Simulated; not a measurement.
**Collinear magnetic orders of Ca2AlFeO5**

Aim: find out whether Ca2AlFeO5 carries moments, and which collinear order costs least.

Method: PBEsol with U = 4.5 eV on Fe d; plane-wave spin-polarised DFT, collinear, default PAW files, self-consistent single point.

Most raw output is cut from this account.

In doubt: warnings of the run leave room for a lower electronic state (step 2), so energies may not be the lowest and differences between runs may mislead.

### 1. Starting point

The structure is orthorhombic, space group Ima2 (No. 46). Conventional cell: a = 14.474 Å, b = 5.686 Å, c = 5.437 Å, α = 90.00°, β = 90.00°, γ = 90.00°. Nearest to Ca lie 8 O at 2.34 to 3.01 Å. Al has 4 O at 1.76 to 1.83 Å nearest. Fe has 6 O at 1.97 to 2.17 Å nearest. Nearest to O lie 2 Al at 1.82 to 1.83 Å and 2 Ca at 2.39 Å. Nearest to O lie 1 Al at 1.76 Å and 1 Fe at 2.17 Å and 3 Ca at 2.34 to 3.01 Å. O has 2 Fe at 1.97 to 1.99 Å and 4 Ca at 2.50 to 2.59 Å nearest. Farther neighbours and most contacts between anions are not listed.

### 2. Start 1: ferro ++

The first start has every moment pointing the same way.

The input, input.yaml:

```yaml
crystal:
  lattice:
    - [-7.237169, 2.843184, 2.718494]
    - [7.237169, -2.843184, 2.718494]
    - [7.237169, 2.843184, -2.718494]
  atoms:
    - { symbol: Ca, position: [0.9603065, 0.10161, 0.0785485] }
    - { symbol: Ca, position: [0.9603065, 0.381758, 0.3586965] }
    - { symbol: Ca, position: [0.0230615, 0.881758, 0.9214515] }
    - { symbol: Ca, position: [0.0230615, 0.60161, 0.6413035] }
    - { symbol: Al, position: [0.3850305, 0.212369, 0.6726615] }
    - { symbol: Al, position: [0.5397075, 0.712369, 0.3273385] }
    - { symbol: Fe, position: [0.503521, 0.503521, 0.0], spin: 4.0 }
    - { symbol: Fe, position: [0.503521, 0.003521, 0.5], spin: 4.0 }
    - { symbol: O, position: [0.9861845, 0.883158, 0.6030265] }
    - { symbol: O, position: [0.2801315, 0.383158, 0.3969735] }
    - { symbol: O, position: [0.4637125, 0.681167, 0.0765075] }
    - { symbol: O, position: [0.6046595, 0.387205, 0.9234925] }
    - { symbol: O, position: [0.6046595, 0.181167, 0.7174545] }
    - { symbol: O, position: [0.4637125, 0.887205, 0.2825455] }
    - { symbol: O, position: [0.4993005, 0.738429, 0.7328535] }
    - { symbol: O, position: [0.0055755, 0.766447, 0.2671465] }
    - { symbol: O, position: [0.4993005, 0.266447, 0.2608715] }
    - { symbol: O, position: [0.0055755, 0.238429, 0.7391285] }
magnetization:
  spin_polarized: true
kpoints:
  mp_grid: { grid: [8, 8, 8] }
hamiltonian:
  xc: pbesol
  hubbard:
    sites: [{ species: Fe, l: d, u_eff: 4.5 }]
    projectors: ortho-atomic
scf:
  occupations: { method: fermi_dirac, width: 0.1 }
checkpoint:
  write: ground.run
  compress: false
  write_wavefunctions: false
  write_every: 100000
```

Run with:

```console
dft run input.yaml --threads 32 --pin off --max-ram 92160MiB --backend cuda --events-out ev --progress --plain --runs-dir out --max-vram 78GiB
```

The job ended after 5.5 s (1 × NVIDIA GB200 with 32 threads of Arm Neoverse V2, shared host; peak memory 1.7 GiB; 29 s of CPU time).

Site moment by atom:

| atom | site moment (μB) |
| --- | --- |
| Ca1 | 0.00 |
| Ca2 | 0.00 |
| Ca3 | 0.00 |
| Ca4 | 0.00 |
| Al5 | 0.00 |
| Al6 | 0.00 |
| Fe7 | 3.88 |
| Fe8 | 3.88 |
| O9 | 0.00 |
| O10 | 0.00 |
| O11 | 0.08 |
| O12 | 0.08 |
| O13 | 0.08 |
| O14 | 0.08 |
| O15 | 0.21 |
| O16 | 0.21 |
| O17 | 0.21 |
| O18 | 0.21 |

The run ends ferromagnetic, with moments up to 3.88 μB.

### 3. Run 2 (antiferro +−)

Now an order with opposed moments, at the same cutoff and smearing.

The shells start from the occupation matrices of the lowest run so far, in the hope that the orders share one orbital state.

input.yaml: that of step 2 with these lines changed.

```diff
@@ -13,3 +13,3 @@
     - { symbol: Fe, position: [0.503521, 0.503521, 0.0], spin: 4.0 }
-    - { symbol: Fe, position: [0.503521, 0.003521, 0.5], spin: 4.0 }
+    - { symbol: Fe, position: [0.503521, 0.003521, 0.5], spin: -4.0 }
     - { symbol: O, position: [0.9861845, 0.883158, 0.6030265] }
@@ -31,3 +31,34 @@
   hubbard:
-    sites: [{ species: Fe, l: d, u_eff: 4.5 }]
+    occupation_matrices:
+      a6_more:
+        matrix:
+          - [0.9975, 0.0, 0.0, 0.0012, -0.0004]
+          - [0.0, 0.9978, -0.0015, 0.0, 0.0]
+          - [0.0, -0.0015, 0.9889, 0.0, 0.0]
+          - [0.0012, 0.0, 0.0, 0.9949, 0.001]
+          - [-0.0004, 0.0, 0.0, 0.001, 0.9977]
+      a6_less:
+        matrix:
+          - [0.1824, 0.0, 0.0, -0.0325, 0.0132]
+          - [0.0, 0.1125, 0.0173, 0.0, 0.0]
+          - [0.0, 0.0173, 0.3014, 0.0, 0.0]
+          - [-0.0325, 0.0, 0.0, 0.2295, -0.0239]
+          - [0.0132, 0.0, 0.0, -0.0239, 0.1116]
+      a7_more:
+        matrix:
+          - [0.9975, 0.0, 0.0, 0.0012, 0.0004]
+          - [0.0, 0.9978, 0.0015, 0.0, 0.0]
+          - [0.0, 0.0015, 0.9889, 0.0, 0.0]
+          - [0.0012, 0.0, 0.0, 0.9949, -0.001]
+          - [0.0004, 0.0, 0.0, -0.001, 0.9977]
+      a7_less:
+        matrix:
+          - [0.1824, 0.0, 0.0, -0.0325, -0.0132]
+          - [0.0, 0.1125, -0.0173, 0.0, 0.0]
+          - [0.0, -0.0173, 0.3014, 0.0, 0.0]
+          - [-0.0325, 0.0, 0.0, 0.2295, 0.0239]
+          - [-0.0132, 0.0, 0.0, 0.0239, 0.1116]
+    sites:
+      - { site: 6, l: d, u_eff: 4.5, starting_ns: [{ spin: up, occupation_matrix: a6_more }, { spin: down, occupation_matrix: a6_less }] }
+      - { site: 7, l: d, u_eff: 4.5, starting_ns: [{ spin: up, occupation_matrix: a7_less }, { spin: down, occupation_matrix: a7_more }] }
     projectors: ortho-atomic
@@ -35,2 +66,3 @@
   occupations: { method: fermi_dirac, width: 0.1 }
+  lower_state_search: "off"
 checkpoint:
```

Elapsed: 6.1 s, on 1 × NVIDIA GB200 with 32 threads; peak memory 2.1 GiB.

Site moment by atom:

```
atom  site moment (μB)
 Ca1              0.00
 Ca2              0.00
 Ca3              0.00
 Ca4              0.00
 Al5              0.00
 Al6              0.00
 Fe7              3.80
 Fe8             -3.80
  O9              0.00
 O10              0.00
 O11              0.06
 O12              0.06
 O13             -0.06
 O14             -0.06
 O15             -0.01
 O16             -0.01
 O17              0.01
 O18              0.01
```

The run ends antiferromagnetic, with moments up to 3.80 μB, 26.7 meV an atom below the first run in free energy.

### 4. Order 3, typed as antiferro q=(0,0,1/2) +−+−

Wavevectors q are in fractions of the reciprocal vectors of the first cell as typed.

The shells start from the occupation matrices of the lowest run so far, in the hope that the orders share one orbital state.

The cell is doubled to 36 atoms to hold this order.

The input, input.yaml:

```yaml
crystal:
  lattice:
    - [-7.237169, 2.843184, 2.718494]
    - [7.237169, -2.843184, 2.718494]
    - [14.474338, 5.686368, -5.436988]
  atoms:
    - { symbol: Ca, position: [0.9603065, 0.10161, 0.03927425] }
    - { symbol: Ca, position: [0.9603065, 0.10161, 0.53927425] }
    - { symbol: Ca, position: [0.9603065, 0.381758, 0.17934825] }
    - { symbol: Ca, position: [0.9603065, 0.381758, 0.67934825] }
    - { symbol: Ca, position: [0.0230615, 0.881758, 0.46072575] }
    - { symbol: Ca, position: [0.0230615, 0.881758, 0.96072575] }
    - { symbol: Ca, position: [0.0230615, 0.60161, 0.32065175] }
    - { symbol: Ca, position: [0.0230615, 0.60161, 0.82065175] }
[... 24 atom lines left out ...]
    - { symbol: O, position: [0.4993005, 0.266447, 0.13043575] }
    - { symbol: O, position: [0.4993005, 0.266447, 0.63043575] }
    - { symbol: O, position: [0.0055755, 0.238429, 0.36956425] }
    - { symbol: O, position: [0.0055755, 0.238429, 0.86956425] }
magnetization:
  spin_polarized: true
kpoints:
  mp_grid: { grid: [8, 8, 4] }
hamiltonian:
  xc: pbesol
  hubbard:
    occupation_matrices:
      a6_more:
        matrix:
          - [0.9967, 0.0, 0.0, 0.0017, -0.0006]
          - [0.0, 0.9975, -0.0021, 0.0, 0.0]
          - [0.0, -0.0021, 0.9846, 0.0, 0.0]
          - [0.0017, 0.0, 0.0, 0.9935, 0.0015]
          - [-0.0006, 0.0, 0.0, 0.0015, 0.9973]
      a6_less:
        matrix:
          - [0.1542, 0.0, 0.0, -0.0581, 0.0195]
          - [0.0, 0.1137, 0.0394, 0.0, 0.0]
          - [0.0, 0.0394, 0.3704, 0.0, 0.0]
          - [-0.0581, 0.0, 0.0, 0.2313, -0.0364]
          - [0.0195, 0.0, 0.0, -0.0364, 0.1154]
      a7_more:
        matrix:
          - [0.9967, 0.0, 0.0, 0.0017, 0.0006]
          - [0.0, 0.9975, 0.0021, 0.0, 0.0]
          - [0.0, 0.0021, 0.9846, 0.0, 0.0]
          - [0.0017, 0.0, 0.0, 0.9935, -0.0015]
          - [0.0006, 0.0, 0.0, -0.0015, 0.9973]
      a7_less:
        matrix:
          - [0.1542, 0.0, 0.0, -0.0581, -0.0195]
          - [0.0, 0.1137, -0.0394, 0.0, 0.0]
          - [0.0, -0.0394, 0.3704, 0.0, 0.0]
          - [-0.0581, 0.0, 0.0, 0.2313, 0.0364]
          - [-0.0195, 0.0, 0.0, 0.0364, 0.1154]
    sites:
      - { site: 12, l: d, u_eff: 4.5, starting_ns: [{ spin: up, occupation_matrix: a6_more }, { spin: down, occupation_matrix: a6_less }] }
      - { site: 13, l: d, u_eff: 4.5, starting_ns: [{ spin: up, occupation_matrix: a6_less }, { spin: down, occupation_matrix: a6_more }] }
      - { site: 14, l: d, u_eff: 4.5, starting_ns: [{ spin: up, occupation_matrix: a7_more }, { spin: down, occupation_matrix: a7_less }] }
      - { site: 15, l: d, u_eff: 4.5, starting_ns: [{ spin: up, occupation_matrix: a7_less }, { spin: down, occupation_matrix: a7_more }] }
    projectors: ortho-atomic
scf:
  occupations: { method: fermi_dirac, width: 0.1 }
  lower_state_search: "off"
checkpoint:
  write: ground.run
  compress: false
  write_wavefunctions: false
  write_every: 100000
```

It took 21 s on 1 × NVIDIA GB200 with 32 threads; peak memory 4.5 GiB.

Site moment by element, in μB:

```
element  atoms  mean  spread (r.m.s.)  least  largest
     Ca      8  0.00             0.00   0.00     0.00
     Al      4  0.00             0.00   0.00     0.00
     Fe      4  0.00             3.84  -3.84     3.84
      O     20  0.00             0.10  -0.20     0.20
```

The atoms farthest from the mean of their element:

| atom | x, y, z (Å) | site moment (μB) |
| --- | --- | --- |
| Fe15 | 0.00, 2.84, 0.02 | 3.84 |
| Fe16 | 7.24, 5.69, -2.70 | -3.84 |
| Fe14 | 7.24, 2.84, 0.02 | -3.84 |
| Fe13 | 0.00, 0.00, 2.74 | 3.84 |
| O31 | 7.44, -1.40, 1.37 | 0.20 |
| O32 | 14.68, 1.44, -1.35 | -0.20 |
| O33 | 0.20, 1.40, 1.37 | 0.20 |
| O34 | 7.44, 4.25, -1.35 | -0.20 |

The run ends antiferromagnetic, with moments up to 3.84 μB, 14.9 meV an atom below the first run in free energy.

### 5. Start 4: antiferro q=(0,1/2,1/2) +−+−

A self-consistent run from these starting moments shows which magnetic state they lead to.

The shells start from the occupation matrices of the lowest run so far, in the hope that the orders share one orbital state.

This order needs a doubled cell of 36 atoms.

This run holds the same structure in another cell (b 8.237 → 16.474 Å, c 16.474 → 14.474 Å, α 57.1 → 28.5°, β 139.6 → 151.5°).

input.yaml, the sections that differ from step 4:

```yaml
crystal:
  lattice:
    - [-7.237169, 2.843184, 2.718494]
    - [14.474338, -5.686368, 5.436988]
    - [14.474338, 0.0, 0.0]
  atoms:
    - { symbol: Ca, position: [0.9603065, 0.01153075, 0.0785485] }
    - { symbol: Ca, position: [0.9603065, 0.51153075, 0.0785485] }
    - { symbol: Ca, position: [0.9603065, 0.01153075, 0.3586965] }
    - { symbol: Ca, position: [0.9603065, 0.51153075, 0.3586965] }
    - { symbol: Ca, position: [0.0230615, 0.98015325, 0.9214515] }
    - { symbol: Ca, position: [0.0230615, 0.48015325, 0.9214515] }
    - { symbol: Ca, position: [0.0230615, 0.98015325, 0.6413035] }
    - { symbol: Ca, position: [0.0230615, 0.48015325, 0.6413035] }
[... 24 atom lines left out ...]
    - { symbol: O, position: [0.4993005, 0.00278775, 0.2608715] }
    - { symbol: O, position: [0.4993005, 0.50278775, 0.2608715] }
    - { symbol: O, position: [0.0055755, 0.74965025, 0.7391285] }
    - { symbol: O, position: [0.0055755, 0.24965025, 0.7391285] }
kpoints:
  mp_grid: { grid: [8, 4, 8] }
# magnetization, hamiltonian, scf, checkpoint: as in step 4
```

Elapsed: 16 s, on 1 × NVIDIA GB200 with 32 threads; peak memory 3.1 GiB.

The run ends antiferromagnetic, with moments up to 3.85 μB, 14.7 meV an atom below the first run in free energy.

### 6. Run 5 (antiferro q=(0,1/2,0) +−+−)

The density is converged from the given moments; the state reached depends on that start.

The shells start from the occupation matrices of the lowest run so far, in the hope that the orders share one orbital state.

This order needs a doubled cell of 36 atoms.

This run holds the same structure in another cell (c 14.474 → 8.237 Å, α 28.5 → 57.1°, β 151.5 → 139.6°).

input.yaml, the sections that differ from step 5:

```yaml
crystal:
  lattice:
    - [-7.237169, 2.843184, 2.718494]
    - [14.474338, -5.686368, 5.436988]
    - [7.237169, 2.843184, -2.718494]
  atoms:
    - { symbol: Ca, position: [0.9603065, 0.050805, 0.0785485] }
    - { symbol: Ca, position: [0.9603065, 0.550805, 0.0785485] }
    - { symbol: Ca, position: [0.9603065, 0.190879, 0.3586965] }
    - { symbol: Ca, position: [0.9603065, 0.690879, 0.3586965] }
    - { symbol: Ca, position: [0.0230615, 0.440879, 0.9214515] }
    - { symbol: Ca, position: [0.0230615, 0.940879, 0.9214515] }
    - { symbol: Ca, position: [0.0230615, 0.300805, 0.6413035] }
    - { symbol: Ca, position: [0.0230615, 0.800805, 0.6413035] }
[... 24 atom lines left out ...]
    - { symbol: O, position: [0.4993005, 0.1332235, 0.2608715] }
    - { symbol: O, position: [0.4993005, 0.6332235, 0.2608715] }
    - { symbol: O, position: [0.0055755, 0.1192145, 0.7391285] }
    - { symbol: O, position: [0.0055755, 0.6192145, 0.7391285] }
# magnetization, kpoints, hamiltonian, scf, checkpoint: as in step 5
```

It took 29 s on 1 × NVIDIA GB200 with 32 threads; peak memory 4.6 GiB.

The run ends antiferromagnetic, with moments up to 3.84 μB, 15.0 meV an atom below the first run in free energy.

### 7. Start 6: ferro ++

The same order again, its shells started from the orbital state of the lowest run.

The input, input.yaml:

```yaml
crystal:
  lattice:
    - [-7.237169, 2.843184, 2.718494]
    - [7.237169, -2.843184, 2.718494]
    - [7.237169, 2.843184, -2.718494]
  atoms:
    - { symbol: Ca, position: [0.9603065, 0.10161, 0.0785485] }
    - { symbol: Ca, position: [0.9603065, 0.381758, 0.3586965] }
    - { symbol: Ca, position: [0.0230615, 0.881758, 0.9214515] }
    - { symbol: Ca, position: [0.0230615, 0.60161, 0.6413035] }
    - { symbol: Al, position: [0.3850305, 0.212369, 0.6726615] }
    - { symbol: Al, position: [0.5397075, 0.712369, 0.3273385] }
    - { symbol: Fe, position: [0.503521, 0.503521, 0.0], spin: 4.0 }
    - { symbol: Fe, position: [0.503521, 0.003521, 0.5], spin: 4.0 }
    - { symbol: O, position: [0.9861845, 0.883158, 0.6030265] }
    - { symbol: O, position: [0.2801315, 0.383158, 0.3969735] }
    - { symbol: O, position: [0.4637125, 0.681167, 0.0765075] }
    - { symbol: O, position: [0.6046595, 0.387205, 0.9234925] }
    - { symbol: O, position: [0.6046595, 0.181167, 0.7174545] }
    - { symbol: O, position: [0.4637125, 0.887205, 0.2825455] }
    - { symbol: O, position: [0.4993005, 0.738429, 0.7328535] }
    - { symbol: O, position: [0.0055755, 0.766447, 0.2671465] }
    - { symbol: O, position: [0.4993005, 0.266447, 0.2608715] }
    - { symbol: O, position: [0.0055755, 0.238429, 0.7391285] }
magnetization:
  spin_polarized: true
kpoints:
  mp_grid: { grid: [8, 8, 8] }
hamiltonian:
  xc: pbesol
  hubbard:
    occupation_matrices:
      a6_more:
        matrix:
          - [0.9967, 0.0, 0.0, 0.0017, -0.0006]
          - [0.0, 0.9975, -0.0021, 0.0, 0.0]
          - [0.0, -0.0021, 0.9846, 0.0, 0.0]
          - [0.0017, 0.0, 0.0, 0.9935, 0.0015]
          - [-0.0006, 0.0, 0.0, 0.0015, 0.9973]
      a6_less:
        matrix:
          - [0.1542, 0.0, 0.0, -0.0581, 0.0195]
          - [0.0, 0.1137, 0.0394, 0.0, 0.0]
          - [0.0, 0.0394, 0.3704, 0.0, 0.0]
          - [-0.0581, 0.0, 0.0, 0.2313, -0.0364]
          - [0.0195, 0.0, 0.0, -0.0364, 0.1154]
      a7_more:
        matrix:
          - [0.9967, 0.0, 0.0, 0.0017, 0.0006]
          - [0.0, 0.9975, 0.0021, 0.0, 0.0]
          - [0.0, 0.0021, 0.9846, 0.0, 0.0]
          - [0.0017, 0.0, 0.0, 0.9935, -0.0015]
          - [0.0006, 0.0, 0.0, -0.0015, 0.9973]
      a7_less:
        matrix:
          - [0.1542, 0.0, 0.0, -0.0581, -0.0195]
          - [0.0, 0.1137, -0.0394, 0.0, 0.0]
          - [0.0, -0.0394, 0.3704, 0.0, 0.0]
          - [-0.0581, 0.0, 0.0, 0.2313, 0.0364]
          - [-0.0195, 0.0, 0.0, 0.0364, 0.1154]
    sites:
      - { site: 6, l: d, u_eff: 4.5, starting_ns: [{ spin: up, occupation_matrix: a6_more }, { spin: down, occupation_matrix: a6_less }] }
      - { site: 7, l: d, u_eff: 4.5, starting_ns: [{ spin: up, occupation_matrix: a7_more }, { spin: down, occupation_matrix: a7_less }] }
    projectors: ortho-atomic
scf:
  occupations: { method: fermi_dirac, width: 0.1 }
  lower_state_search: "off"
checkpoint:
  write: ground.run
  compress: false
  write_wavefunctions: false
  write_every: 100000
```

Run time: 4.2 s. Hardware: 1 × NVIDIA GB200 with 32 threads; peak memory 1.7 GiB.

The run ends ferromagnetic, with moments up to 3.88 μB.

It ends on the same state as the earlier run of this order.

### 8. Ranking

Lowest of the starts tried; no proof of the ground state. Ranking, by row:

| typed order | final state | order kept | energy over the lowest (meV an atom) | energy (meV a magnetic atom) | largest moment (μB) | net moment (μB a cell) | atoms |
| --- | --- | --- | --- | --- | --- | --- | --- |
| antiferro +- | antiferromagnetic | yes | 0 | 0 | 3.803 | 0 | 18 |
| antiferro q=(0,1/2,0) +-+- | antiferromagnetic | yes | 11.76 | 105.8 | 3.843 | 0 | 36 |
| antiferro q=(0,0,1/2) +-+- | antiferromagnetic | yes | 11.88 | 106.9 | 3.843 | 0 | 36 |
| antiferro q=(0,1/2,1/2) +-+- | antiferromagnetic | yes | 12.03 | 108.3 | 3.847 | 0 | 36 |
| ferro ++ | ferromagnetic | yes | 26.75 | 240.7 | 3.882 | 9.87 | 18 |

### 9. Do the couplings give these energies?

Couplings from a run on the lowest state (constrained moments), the nearest shells, then any above a tenth of the largest J:

```csv
pair,distance (Å),mean J (meV),range within the shell (meV)
Fe–Fe,3.93,-20.7,0
Fe–Fe,5.44,0.201,0
Fe–Fe,5.69,0.399,0
Fe–Fe,7.24,-0.925,0
Fe–Fe,7.87,0.828,0
Fe–Fe,8.24,-4.9e-4,0.0051
Fe–Fe,8.64,-0.104,0
Fe–Fe,8.95,-0.102,0
```

With E = −Σ J e·e over ordered pairs, summed pair by pair out to 11.51 Å, the orders cost (meV a magnetic atom):

```csv
typed order,self-consistent,from the couplings
antiferro +-,0.0,0.0
"antiferro q=(0,1/2,0) +-+-",105.8,93.1
"antiferro q=(0,0,1/2) +-+-",106.9,93.9
"antiferro q=(0,1/2,1/2) +-+-",108.3,86.2
ferro ++,240.7,171.3
```

### 10. Outcome

| Quantity | Value |
| --- | --- |
| lowest state found | antiferromagnetic (typed antiferro +−) |
| largest site moment in that state | 3.80 μB |
| net moment a cell in that state | 0 μB |
| next state | antiferromagnetic, 106 meV a magnetic atom higher |

What this shows: Of the runs that finished, the antiferromagnetic state from the start «antiferro +−» lies lowest, with moments up to 3.80 μB, 106 meV a magnetic atom below the next, another antiferromagnetic state. The moments on Fe change by no more than 3 % between the orders, so they keep their size. The couplings rank the orders otherwise than the self-consistent runs; why was not tested.

To bear in mind: Only free energies at a smearing of 0.1 eV are compared; with states at the Fermi level the differences shift at zero width. Only 5 distinct collinear end states were compared; further patterns, canted and longer-period orders are not in the ranking. The cell is a computed entry of a database, at its computed volume; whether it is the phase that this substance takes at low temperature was not checked, so the results belong to this structure alone. The program's own search for lower states was off in the run that this rests on.

[Logs and program files are shortened in this print: banners, set-up blocks, solver, clock and traceback lines can be left out without a mark of their own.]

[Logs are printed without paths, hosts, clocks, repeated set-up lines and the standing remarks that a program may print on its own settings, such as how far it seeks lower states.]

[Hosts, paths, dates, database ids (printed as entryN), source tags and the programs' standing remarks are cut or masked in the printed files.]

[Where a cell is said to come from a database of computed structures, the database is the Materials Project.]
